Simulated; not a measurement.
# The substitutional impurity C_Zn in ZnO (P6_3mc) at charge −1

Wanted: the geometry of C_Zn at charge −1 in ZnO (P6_3mc), and the states that it brings. We take a cell of 72 host atoms with 1 Zn taken out and 1 C put in.

Calculated with an electronic-structure code; plane-wave PAW DFT, r2SCAN; relaxation and single points of a defect supercell at fixed charge in a uniform background.

### 1. The structure

The cell holds 72 atoms: 35 Zn, 36 O and 1 C. Its edges and angles: a = 9.705 Å, b = 9.705 Å, c = 10.424 Å, α = 90.0°, β = 90.0°, γ = 120.0°. It derives from ZnO (space group P6_3mc). Nearest the centre at fractional (0.444, 0.556, 0.500): C38 at 0.00 Å, O11 at 1.97 Å, O43 at 1.97 Å, O35 at 1.97 Å, O40 at 1.98 Å, Zn9 at 3.21 Å, Zn41 at 3.21 Å, Zn13 at 3.21 Å. The cell carries charge −1.

As a file:

```xyz
72
Lattice="9.7047 0.0000 0.0000 -4.8523 8.4045 0.0000 0.0000 0.0000 10.4244" Properties=species:S:1:pos:R:3 pbc="T T T"
Zn    1.6174    0.9338    2.6083
Zn    0.0000    1.8677    0.0022
O     1.6174    0.9338    4.5862
O     0.0000    1.8677    1.9801
Zn    1.6174    0.9338    7.8205
Zn    0.0000    1.8677    5.2144
O     1.6174    0.9338    9.7984
O     0.0000    1.8677    7.1923
Zn    0.0000    3.7353    2.6083
Zn   -1.6174    4.6692    0.0022
O     0.0000    3.7353    4.5862
O    -1.6174    4.6692    1.9801
Zn    0.0000    3.7353    7.8205
Zn   -1.6174    4.6692    5.2144
O     0.0000    3.7353    9.7984
O    -1.6174    4.6692    7.1923
Zn   -1.6174    6.5368    2.6083
Zn   -3.2349    7.4707    0.0022
O    -1.6174    6.5368    4.5862
O    -3.2349    7.4707    1.9801
Zn   -1.6174    6.5368    7.8205
Zn   -3.2349    7.4707    5.2144
O    -1.6174    6.5368    9.7984
O    -3.2349    7.4707    7.1923
Zn    4.8523    0.9338    2.6083
Zn    3.2349    1.8677    0.0022
O     4.8523    0.9338    4.5862
O     3.2349    1.8677    1.9801
Zn    4.8523    0.9338    7.8205
Zn    3.2349    1.8677    5.2144
O     4.8523    0.9338    9.7984
O     3.2349    1.8677    7.1923
Zn    3.2349    3.7353    2.6083
Zn    1.6174    4.6692    0.0022
O     3.2349    3.7353    4.5862
O     1.6174    4.6692    1.9801
Zn    3.2349    3.7353    7.8205
C     1.6174    4.6692    5.2144
O     3.2349    3.7353    9.7984
O     1.6174    4.6692    7.1923
Zn    1.6174    6.5368    2.6083
Zn    0.0000    7.4707    0.0022
O     1.6174    6.5368    4.5862
O     0.0000    7.4707    1.9801
Zn    1.6174    6.5368    7.8205
Zn    0.0000    7.4707    5.2144
O     1.6174    6.5368    9.7984
O     0.0000    7.4707    7.1923
Zn    8.0872    0.9338    2.6083
Zn    6.4698    1.8677    0.0022
O     8.0872    0.9338    4.5862
O     6.4698    1.8677    1.9801
Zn    8.0872    0.9338    7.8205
Zn    6.4698    1.8677    5.2144
O     8.0872    0.9338    9.7984
O     6.4698    1.8677    7.1923
Zn    6.4698    3.7353    2.6083
Zn    4.8523    4.6692    0.0022
O     6.4698    3.7353    4.5862
O     4.8523    4.6692    1.9801
Zn    6.4698    3.7353    7.8205
Zn    4.8523    4.6692    5.2144
O     6.4698    3.7353    9.7984
O     4.8523    4.6692    7.1923
Zn    4.8523    6.5368    2.6083
Zn    3.2349    7.4707    0.0022
O     4.8523    6.5368    4.5862
O     3.2349    7.4707    1.9801
Zn    4.8523    6.5368    7.8205
Zn    3.2349    7.4707    5.2144
O     4.8523    6.5368    9.7984
O     3.2349    7.4707    7.1923
```

Screening for the image-charge correction: ε∞ = (5.30, 5.30, 5.34), ε0 = (10.07, 10.07, 10.93), from a response run on this crystal (DFPT, PBEsol) at that run's own cell.

The cell's shortest repeat is 9.7 Å.

The total moment is held at 1 μB.

### 2. Relaxing the atoms, r2SCAN

Each atom starts 0.05 Å or so off its site in a random direction: a symmetric start keeps its symmetry, and would miss off-centre moves and Jahn–Teller distortions. Forces are taken at one point at (¼, ¼, ¼). The cell holds 1 electron more than the neutral one, with a uniform background that keeps it neutral on the whole. The electron count is odd, so at least one spin is unpaired; this run locks the moment at 1 μB.

Input file qm1_M1.relax/input.yaml:

```yaml
crystal:
  lattice:
    - [3.23489549, 0.0, 0.0]
    - [-1.61744775, 2.80150168, 0.0]
    - [0.0, 0.0, 5.2122085]
  atoms:
    - { symbol: Zn, position: [0.66666667, 0.33333333, 0.50041752] }
    - { symbol: Zn, position: [0.33333333, 0.66666667, 0.00041752] }
    - { symbol: O, position: [0.66666667, 0.33333333, 0.87989248] }
    - { symbol: O, position: [0.33333333, 0.66666667, 0.37989248] }
  supercell: [3, 3, 2]
  defects: [{ substitution: { at: 37, symbol: C } }]
total_charge: -1
basis:
  ecutwfc: 500
  xc_grid: 2
hamiltonian:
  xc: r2scan
  pseudopotentials: { kind: paw, paw: { folder: soft_1 } }
kpoints:
  mp_grid: { grid: [1, 1, 1], shift: [0.25, 0.25, 0.25] }
magnetization:
  spin_polarized: true
  initial_magnetization: 1
  spin_locking: { lock_magnetization: hard }
scf:
  occupations: { method: fixed }
  max_iter: 80
output:
  forces: true
  charged_corrections: { epsilon: [5.3, 5.3, 5.34], static_epsilon: [10.07, 10.07, 10.93] }
relax:
  f_tol: 0.02
  max_steps: 80
  random_displacement: { amplitude: 0.05, seed: 2531 }
checkpoint:
  write: "../qm1_M1.relax.run"
  compress: false
  write_wavefunctions: true
  write_every: 100000
```

On the command line:

```sh
dft run input.yaml --threads 4 --pin off --max-ram 15073MiB --backend cpu --events-out ev --progress --plain --runs-dir out
```

Numbers of over 12 decimals in the logs are rounded to 6 here.

The log of the run:

```text
[... repeated set-up lines and file paths are left out, and long positions are rounded to six places ...]
Warning: This run holds its total moment fixed (magnetization.spin_locking.lock_magnetization: hard) and mixes its density by anderson or broyden (scf.mixing.algorithm, typed or taken by auto). [...]
Engine: dft, aarch64-unknown-linux-gnu
Pseudopotentials: kind: paw
Pseudopotential: Zn, paw, valence charge 12, recommended cutoff 500 eV (meta_gga), soft_1/Zn.paw
Pseudopotential: O, paw, valence charge 6, recommended cutoff 500 eV (meta_gga), soft_1/O.paw
Pseudopotential: C, paw, valence charge 4, recommended cutoff 500 eV (meta_gga), soft_1/C.paw
Functional definition: r2SCAN
  parameter k0 = 0.174
  parameter k1 = 0.065
  parameter a1 = 4.9479
  exchange = r2scan_x(k0 = k0, k1 = k1, a1 = a1)
  correlation = r2scan_c
Crystal: 72 atoms, lattice volume = 850.248 Å³
Basis set: ecut = 500 eV, 21561 PW (Γ), exchange–correlation on 144×144×160 points (8 copies of the dense FFT grid, shifted against one another)
Bands: 393, of which v1, the nominal top of the filled ones, is band 321 counted from 1 (320 counted from 0)
Symmetry: 1 space group operations
k-points: 1
Non-local potential: Zn, projectors of the file, l = 0: 2, l = 1: 2, l = 2: 3, l = 3: 1
Non-local potential: O, projectors of the file, l = 0: 2, l = 1: 2, l = 2: 1
Non-local potential: C, projectors of the file, l = 0: 2, l = 1: 2, l = 2: 1
PAW form: soft (Blöchl's): semilocal exchange-correlation on the pseudo side does not see the compensation charge
PAW frozen core: Zn, regenerated for the run's functional (the file was generated under x = pbe(κ = 0.804, μ = 0.219515), c = pbe(β = 0.066725))
PAW frozen core: O, regenerated for the run's functional (the file was generated under x = pbe(κ = 0.804, μ = 0.219515), c = pbe(β = 0.066725))
PAW frozen core: C, regenerated for the run's functional (the file was generated under x = pbe(κ = 0.804, μ = 0.219515), c = pbe(β = 0.066725))
PAW one-centre angular grid: Zn, 590 points (default); XC on 160 Gauss nodes
PAW one-centre angular grid: O, 302 points (default); XC on 160 Gauss nodes
PAW one-centre angular grid: C, 302 points (default); XC on 219 of its mesh's 2255 points in the sphere
Initial density: superposition of atomic densities (chi_scale 0.1, normalization cell, long waves kept (reshape's long-wave potential 0.42 eV rms))
Starting moments: Σ|m| = 1 μB on 72 of 72 sites
Initial wavefunctions: pseudopotential atomic-orbital guess
Functional: x = r2scan, c = r2scan; τ floored in thin density (d = 2e-4 eV/Å³)
SCF iter   1: F=—  HF=-137142.680711 eV  |F-HF|=—  |Δ(HF+E_count)|=         —  Δρ=6.13e-2 (↑5.81e-2 ↓6.13e-2)  dr2=7.70e1  dr2_τ=4.55e-1  dr2_m=6.52e-2  M=1.000 μB ∫|m|=1.010 μB  β_m=1.20  ethr=3.10e-3  ⟨swp⟩=4.0  Hψ=2868  notcnv=0  defer=140
preconditioner: auto → Resta (q_TF=auto, 2.603 Å⁻¹)  ε∞=5.8  [insulator: Δε(μ)=0.463 eV  Ē_g=14.777 eV  n_scr=242 (ndim 8)  ℏωp=32.2 eV  f_vac=0.000  ε∞_Penn≈5.8]
spin=Collinear: Resta preconditioning applied to the charge; magnetization (m = ρ↑ − ρ↓) channel mixes plain (no charge-response kernel on spin).
SCF iter   2: F=—  HF=-137127.919459 eV  |F-HF|=—  |Δ(HF+E_count)|=    1.48e1  Δρ=3.16e-2 (↑3.16e-2 ↓3.11e-2)  dr2=2.25e1  dr2_τ=9.72e-2  dr2_m=3.39e-2  M=1.000 μB ∫|m|=1.060 μB  β_m=1.20  ethr=3.10e-3  ⟨swp⟩=2.0  Hψ=1433  notcnv=0  defer=136  κ⁻¹=1.0e0(r=1)
SCF iter   3: F=—  HF=-137125.224621 eV  |F-HF|=—  |Δ(HF+E_count)|=    2.69e0  Δρ=9.98e-3 (↑9.68e-3 ↓9.98e-3)  dr2=3.07e0  dr2_τ=2.56e-2  dr2_m=2.38e-2  M=1.000 μB ∫|m|=1.117 μB  β_m=1.20  ethr=3.10e-3  ⟨swp⟩=2.0  Hψ=1337  notcnv=0  defer=137  κ⁻¹=4.7e-2(r=2)
SCF iter   4: F=—  HF=-137124.845691 eV  |F-HF|=—  |Δ(HF+E_count)|=   3.79e-1  Δρ=5.62e-3 (↑5.62e-3 ↓5.49e-3)  dr2=9.20e-1  dr2_τ=8.12e-3  dr2_m=2.21e-3  M=1.000 μB ∫|m|=1.065 μB  β_m=1.20  ethr=4.78e-4  ⟨swp⟩=3.0  Hψ=1457  notcnv=0  defer=141  κ⁻¹=1.1e-2(r=3)
SCF iter   5: F=—  HF=-137125.095526 eV  |F-HF|=—  |Δ(HF+E_count)|=   2.50e-1  Δρ=3.21e-3 (↑3.21e-3 ↓3.18e-3)  dr2=1.85e-1  dr2_τ=2.27e-3  dr2_m=6.68e-4  M=1.000 μB ∫|m|=1.059 μB  β_m=1.20  ethr=1.43e-4  ⟨swp⟩=2.0  Hψ=1231  notcnv=0  defer=141  κ⁻¹=2.3e-3(r=4)
SCF iter   6: F=—  HF=-137125.215168 eV  |F-HF|=—  |Δ(HF+E_count)|=   1.20e-1  Δρ=2.21e-3 (↑2.16e-3 ↓2.21e-3)  dr2=7.58e-2  dr2_τ=4.59e-4  dr2_m=6.20e-4  M=1.000 μB ∫|m|=1.063 μB  β_m=1.20  ethr=2.89e-5  ⟨swp⟩=3.0  Hψ=1432  notcnv=0  defer=141  κ⁻¹=7.0e-4(r=5)
SCF iter   7: F=—  HF=-137125.210818 eV  |F-HF|=—  |Δ(HF+E_count)|=   4.35e-3  Δρ=1.45e-3 (↑1.45e-3 ↓1.40e-3)  dr2=3.88e-2  dr2_τ=1.92e-4  dr2_m=8.48e-5  M=1.000 μB ∫|m|=1.062 μB  β_m=1.20  ethr=1.18e-5  ⟨swp⟩=2.0  Hψ=1231  notcnv=0  defer=141  κ⁻¹=9.4e-5(r=6)
SCF iter   8: F=—  HF=-137125.192760 eV  |F-HF|=—  |Δ(HF+E_count)|=   1.81e-2  Δρ=3.21e-4 (↑2.97e-4 ↓3.21e-4)  dr2=1.84e-3  dr2_τ=2.24e-5  dr2_m=1.06e-4  M=1.000 μB ∫|m|=1.060 μB  β_m=1.20  ethr=6.05e-6  ⟨swp⟩=2.0  Hψ=1231  notcnv=0  defer=141  κ⁻¹=2.2e-5(r=7)
SCF iter   9: F=—  HF=-137125.195457 eV  |F-HF|=—  |Δ(HF+E_count)|=   2.70e-3  Δρ=3.09e-4 (↑3.09e-4 ↓3.06e-4)  dr2=1.00e-3  dr2_τ=8.38e-6  dr2_m=1.98e-5  M=1.000 μB ∫|m|=1.061 μB  β_m=1.20  ethr=2.87e-7  ⟨swp⟩=2.0  Hψ=1229  notcnv=0  defer=141  κ⁻¹=6.6e-6(r=8)
SCF iter  10: F=—  HF=-137125.197899 eV  |F-HF|=—  |Δ(HF+E_count)|=   2.44e-3  Δρ=1.89e-4 (↑1.89e-4 ↓1.87e-4)  dr2=4.11e-4  dr2_τ=2.69e-6  dr2_m=1.78e-6  M=1.000 μB ∫|m|=1.062 μB  β_m=1.20  ethr=1.56e-7  ⟨swp⟩=2.0  Hψ=1229  notcnv=0  defer=141  κ⁻¹=4.3e-6(r=8)
SCF iter  11: F=—  HF=-137125.198838 eV  |F-HF|=—  |Δ(HF+E_count)|=   9.39e-4  Δρ=7.33e-5 (↑7.33e-5 ↓7.28e-5)  dr2=8.55e-5  dr2_τ=1.14e-6  dr2_m=1.11e-6  M=1.000 μB ∫|m|=1.062 μB  β_m=1.20  ethr=6.41e-8  ⟨swp⟩=2.0  Hψ=1228  notcnv=0  defer=141  κ⁻¹=1.0e-5(r=8)
SCF iter  12: F=—  HF=-137125.198877 eV  |F-HF|=—  |Δ(HF+E_count)|=   3.86e-5  Δρ=3.36e-5 (↑3.36e-5 ↓3.33e-5)  dr2=1.75e-5  dr2_τ=2.32e-7  dr2_m=4.55e-8  M=1.000 μB ∫|m|=1.062 μB  β_m=1.20  ethr=1.33e-8  ⟨swp⟩=2.0  Hψ=1262  notcnv=0  defer=141  κ⁻¹=5.8e-6(r=8)
SCF iter  13: F=—  HF=-137125.198905 eV  |F-HF|=—  |Δ(HF+E_count)|=   2.84e-5  Δρ=1.44e-5 (↑1.37e-5 ↓1.44e-5)  dr2=2.97e-6  dr2_τ=3.97e-8  dr2_m=8.78e-8  M=1.000 μB ∫|m|=1.062 μB  β_m=1.20  ethr=1.56e-9  ⟨swp⟩=3.0  Hψ=2076  notcnv=0  κ⁻¹=1.5e-5(r=8)
SCF iter  14: F=-137125.198915 eV  HF=-137125.198914 eV  |F-HF|=1.08e-6  |Δ(HF+E_count)|=   9.13e-6  Δρ=6.46e-6 (↑6.46e-6 ↓6.39e-6)  dr2=4.90e-7  dr2_τ=1.13e-8  dr2_m=1.30e-8  M=1.000 μB ∫|m|=1.062 μB  ethr=4.63e-10  ⟨swp⟩=3.0  Hψ=2004  notcnv=0
SCF 1 converged in 14 iterations: F = -137125.198915 eV  dr2 = 4.90e-7
[...]
relax step  28: F+E_penalty+E_count = -137128.96904743 eV  Δ(F+E_penalty+E_count) = -1.791e-3 eV  max|allowed force component| = 1.332e-1 eV/Å  Δτ_max = 0.0361 Å  (8 SCF iters, dr2 threshold 6.07e-6 eV, accepted)
relax step  29: F+E_penalty+E_count = -137128.97216266 eV  Δ(F+E_penalty+E_count) = -3.115e-3 eV  max|allowed force component| = 1.944e-2 eV/Å  Δτ_max = 0.0151 Å  (7 SCF iters, dr2 threshold 3.24e-6 eV, accepted)
iter 1 solved again at ethr=1.64e-10 eV; its pass at ethr=3.10e-3 eV (dr2=1.05e-6 eV) is discarded
SCF iter   1: F=—  HF=-137128.972163 eV  |F-HF|=—  |Δ(HF+E_count)|=         —  Δρ=5.28e-6 (↑5.28e-6 ↓4.89e-6)  dr2=1.05e-6  dr2_τ=4.90e-9  dr2_m=8.33e-9  M=1.000 μB ∫|m|=1.055 μB  β_m=1.20  ethr=1.64e-10  ⟨swp⟩=1.0  Hψ=1982  notcnv=0  defer=132
SCF iter   2: F=—  HF=-137128.972163 eV  |F-HF|=—  |Δ(HF+E_count)|=   8.34e-8  Δρ=3.73e-6 (↑3.73e-6 ↓3.65e-6)  dr2=6.13e-7  dr2_τ=2.77e-9  dr2_m=6.38e-10  M=1.000 μB ∫|m|=1.055 μB  β_m=1.20  ethr=1.63e-10  ⟨swp⟩=2.0  Hψ=1258  notcnv=0  defer=132  κ⁻¹=1.0e0(r=1)
SCF iter   3: F=—  HF=-137128.972163 eV  |F-HF|=—  |Δ(HF+E_count)|=   1.37e-7  Δρ=1.55e-6 (↑1.55e-6 ↓1.50e-6)  dr2=1.08e-7  dr2_τ=5.55e-10  dr2_m=2.55e-9  M=1.000 μB ∫|m|=1.055 μB  β_m=1.20  ethr=9.56e-11  ⟨swp⟩=2.5  Hψ=1298  notcnv=0  defer=132  κ⁻¹=4.0e-2(r=2)
SCF iter   4: F=-137128.972163 eV  HF=-137128.972163 eV  |F-HF|=7.28e-9  |Δ(HF+E_count)|=   1.66e-8  Δρ=1.04e-6 (↑1.04e-6 ↓9.90e-7)  dr2=4.91e-8  dr2_τ=2.07e-10  dr2_m=4.09e-10  M=1.000 μB ∫|m|=1.055 μB  ethr=1.56e-11  ⟨swp⟩=3.0  Hψ=2004  notcnv=0
SCF 30 converged in 4 iterations: F = -137128.972163 eV  dr2 = 4.91e-8
relax step  30: F+E_penalty+E_count = -137128.97216297 eV  Δ(F+E_penalty+E_count) = -3.096e-7 eV  max|allowed force component| = 1.966e-2 eV/Å  Δτ_max = 0.0000 Å  (4 SCF iters, accepted)
NSCF: frozen V_eff on 1 k-points
the band table was solved once a step of the walk had ended and its energy, with any forces and stress, was formed, with the checks that follow a solve (3024 applications of the Hamiltonian). They found nothing against the state; [...]
iter 1 solved again at ethr=7.65e-12 eV; its pass at ethr=3.10e-3 eV (dr2=4.91e-8 eV) is discarded
SCF iter   1: F=—  HF=-137128.972163 eV  |F-HF|=—  |Δ(HF+E_count)|=         —  Δρ=1.04e-6 (↑1.04e-6 ↓9.90e-7)  dr2=4.91e-8  dr2_τ=2.07e-10  dr2_m=4.08e-10  M=1.000 μB ∫|m|=1.055 μB  β_m=1.20  ethr=7.65e-12  ⟨swp⟩=1.0  Hψ=2180  notcnv=0
SCF iter   2: F=-137128.972163 eV  HF=-137128.972163 eV  |F-HF|=2.56e-9  |Δ(HF+E_count)|=  5.82e-11  Δρ=7.70e-7 (↑7.70e-7 ↓7.49e-7)  dr2=3.15e-8  dr2_τ=1.23e-10  dr2_m=3.67e-11  M=1.000 μB ∫|m|=1.055 μB  ethr=7.65e-12  ⟨swp⟩=3.0  Hψ=1722  notcnv=0
SCF 31 converged in 2 iterations: F = -137128.972163 eV  dr2 = 3.15e-8
NSCF: frozen V_eff on 1 k-points
the band table was solved once a step of the walk had ended and its energy, with any forces and stress, was formed, with the checks that follow a solve (2198 applications of the Hamiltonian). They found nothing against the state; [...]
SCF converged after 2 iterations
Stability not checked: this state was not tested for a lower state beside it, because the mixer in use, unlike msr1, does not test its closes by its own steps (another_mixer; see scf.mixing.algorithm and scf.lower_state_search)
Magnetization: 1.0000 μB (321.0000 up, 320.0000 down)
Absolute magnetization: 1.0710 μB (∫|ρ↑−ρ↓|, with the PAW one-centre terms)
Spin contamination: 0.0003 ħ² per cell (⟨S²⟩ above its minimum at these occupations)
Per-site moments (μB) at R_I (Å): [(0.00194305, 0.811016), (0.00264139, 0.813072), (0.00784718, 0.804250), [... 69 left out ...]
Free energy (F): -137128.972163 eV
Harris-Foulkes:  -137128.972163 eV  (|F-HF|=2.56e-9)
Internal energy: -137128.972163 eV  (E = F + TS)
E sigma→0 (E₀):  -137128.972163 eV
Fermi energy:    9.332958 (↑ 9.332958, ↓ 7.173471) eV
--- Per-component energies (eV) ---
  E_band       = 713.908912
  E_kinetic    = 11293.750360
  E_local      = -79046.755054  (includes V_loc(G=0)·N_el)
  E_nonlocal   = 31004.210939
  E_hartree    = 29838.790570
  E_xc         = -5029.546885
  E_vxc        = -5511.259574  (∫ρ·V_xc dr)
  E_paw        = -73186.305311  (= ΣΔE_a)
  E_vpaw       = -17029.288386  (= ΣTr[D̂ρ^β])
  E_aug_tail   = 0.011704  (compensation charges beyond the density's cutoff)
  E_vtau       = 325.658594  (kinetic-family band-sum trace: ∫τ·v_τ [+ j·A + Jᵃ·Aᵃ] dr)
  E_ewald      = -51995.562243
  E_core_change = -7.566245  (= ΣΔE_core)
  E_smearing   = -0.000000  (= −TS)
  E_closure    = -0.000000  (closes the sum)
  E_deformation_potential = -13.996388  (in the stress; not in F)
  Σ components = -137128.972163   (vs F -137128.972163, Δ=0.00e0)
--- Forces (eV/Å), atoms counted from 1 ---
  atom   1  Zn     0.00016557    -0.00082261    -0.00016128
  atom   2  Zn     0.00036255     0.00168678    -0.00055227
  [... 6 atoms left out ...]
  atom   9  Zn    -0.00012826    -0.00075851    -0.00262555
  [... 1 atom left out ...]
  atom  11  O     -0.00292080    -0.00464619    -0.00046452
  [... 1 atom left out ...]
  atom  13  Zn    -0.00275767     0.00260532    -0.00054685
  [... 19 atoms left out ...]
  atom  33  Zn    -0.00011346     0.00179498     0.00123208
  [... 1 atom left out ...]
  atom  35  O      0.00446785    -0.00313869     0.00091100
  [... 2 atoms left out ...]
  atom  38  C     -0.01560942    -0.00304130    -0.01914240
  [... 1 atom left out ...]
  atom  40  O      0.01075697     0.01964511     0.00041494
  atom  41  Zn    -0.00247450    -0.00073354     0.00207236
  [... 1 atom left out ...]
  atom  43  O      0.00906131     0.00539626     0.01584312
  [... 1 atom left out ...]
  atom  45  Zn     0.00064851    -0.01095160    -0.00371291
  [... 27 atoms left out ...]
  max |Σ_I F_I| component: 2.00e-3 eV/Å
--- Charged-cell corrections in eV (Makov–Payne, q = -1.000 e, ε = [10.070, 10.070, 10.930]) ---
  F (periodic)     = -137128.972163  (uncorrected; the corrections below are reported, never added to it)
  E_corr1          = +0.209311  (monopole, q²α_M/2ε̄L, of the cell on which ε is isotropic)
  F Makov-Payne    = -137128.762852  (F + E_corr1; no measured alignment; for a localised charge, not one spread in a band: unchecked)
  no potential alignment in this run, which stands beside a crystal: run the host's input off dft write-host-input, and read the two finished runs by dft place-levels (neither reads a slab, a wire or a sheet, whose cell leaves a vacuum)
--- Band table (eV) ---
  k-point 0 ↑: bands = ["-16.1617", "-13.9252", "-12.2791", "-12.1571", [... 385 left out ...] "17.5287", "17.6168", "17.6391", "17.6784"]
  k-point 0 ↓: bands = ["-16.1480", "-13.9114", "-12.2560", "-12.1320", [... 385 left out ...] "17.5617", "17.6496", "17.6722", "17.7108"]
--- Relaxed structure (30 steps of the walk, 29 accepted, 0 SCFs on fresh bases) ---
  F+E_penalty+E_count = -137128.97216297 eV   max|allowed force component| = 1.966e-2 eV/Å
  atoms:
    - { symbol: Zn, position: [0.220972, 0.109126, 0.248493] }
    - { symbol: Zn, position: [0.113698, 0.228535, -0.002391] }
    [... 6 atoms left out ...]
    - { symbol: Zn, position: [0.222179, 0.441875, 0.254432] }
    [... 1 atom left out ...]
    - { symbol: O, position: [0.213233, 0.441030, 0.436922] }
    [... 1 atom left out ...]
    - { symbol: Zn, position: [0.220544, 0.453291, 0.738583] }
    [... 19 atoms left out ...]
    - { symbol: Zn, position: [0.551128, 0.434621, 0.254044] }
    [... 1 atom left out ...]
    - { symbol: O, position: [0.566380, 0.408985, 0.431460] }
    [... 2 atoms left out ...]
    - { symbol: C, position: [0.475602, 0.684872, 0.534796] }
    [... 1 atom left out ...]
    - { symbol: O, position: [0.462084, 0.601108, 0.641844] }
    - { symbol: Zn, position: [0.553032, 0.761748, 0.249161] }
    [... 1 atom left out ...]
    - { symbol: O, position: [0.575569, 0.697798, 0.449352] }
    [... 1 atom left out ...]
    - { symbol: Zn, position: [0.566549, 0.811155, 0.760800] }
    [... 27 atoms left out ...]
```

Elapsed: 35 min, on 4 threads of Arm Neoverse V1, shared host; peak memory 5 GiB.

The steps of the relaxation (22 of 30):

```tsv
step	energy less that of the first step (eV)	largest force component (eV/Å)
1	0.0000	0.9735
2	-0.6481	0.5839
4	-1.9709	1.4695
5	-2.4305	0.8185
7	-2.9417	0.5701
8	-3.0645	0.6217
9	-3.1345	0.3952
11	-3.2050	0.1691
12	-3.2303	0.4799
13	-3.2497	0.2352
15	-3.2784	0.1761
16	-3.2847	0.2918
18	-3.3069	0.1552
19	-3.3161	0.1635
20	-3.3290	0.2641
22	-3.5191	1.8631
23	-3.6405	1.9718
24	-3.6658	1.8948
26	-3.7365	0.4663
27	-3.7683	0.3117
29	-3.7732	0.0194
30	-3.7732	0.0197
```

Relaxation step 26 was tried and not accepted.

The atoms that moved most (Å, from the sites as typed, ahead of the random displacement, the mean shift of all atoms taken out):

```tsv
atom	dx	dy	dz	length
C38	-0.323	1.087	0.364	1.191
O43	0.584	-0.672	0.101	0.896
O40	-0.048	0.383	-0.498	0.630
O35	0.279	-0.298	-0.085	0.417
Zn45	-0.053	0.281	0.113	0.307
Zn46	-0.086	-0.230	0.173	0.300
O27	0.059	-0.282	0.065	0.295
O48	-0.120	0.113	0.178	0.242
```

The largest force component ends at 0.0197 eV/Å, within the tolerance of 0.02 eV/Å. The energy fell by 3.77 eV, counted from the randomly displaced start.

Neighbours of C38 at the end:

```tsv
atom	distance (Å)
O43	1.276
O40	1.348
Zn46	2.036
Zn45	2.598
O11	2.664
Zn70	2.793
O48	2.924
Zn41	3.070
O72	3.089
```

Among the atoms that came to bonding distance: O40–C38 1.35 Å (from 1.98); O43–C38 1.28 Å (from 1.97).

(Continued in part 2 of 2.)

[Logs are printed without paths, hosts, clocks, repeated set-up lines and the standing remarks that a program may print on its own settings, such as how far it seeks lower states.]

[Hosts, paths, dates, database ids (printed as entryN), source tags and the programs' standing remarks are cut or masked in the printed files.]

[A defect's name tells the site on which it was built; relaxed atoms can leave that site.]

[For some hosts the program warned that the k-mesh of the response run may be too coarse for force constants and the static dielectric constant; such warnings are not shown here.]
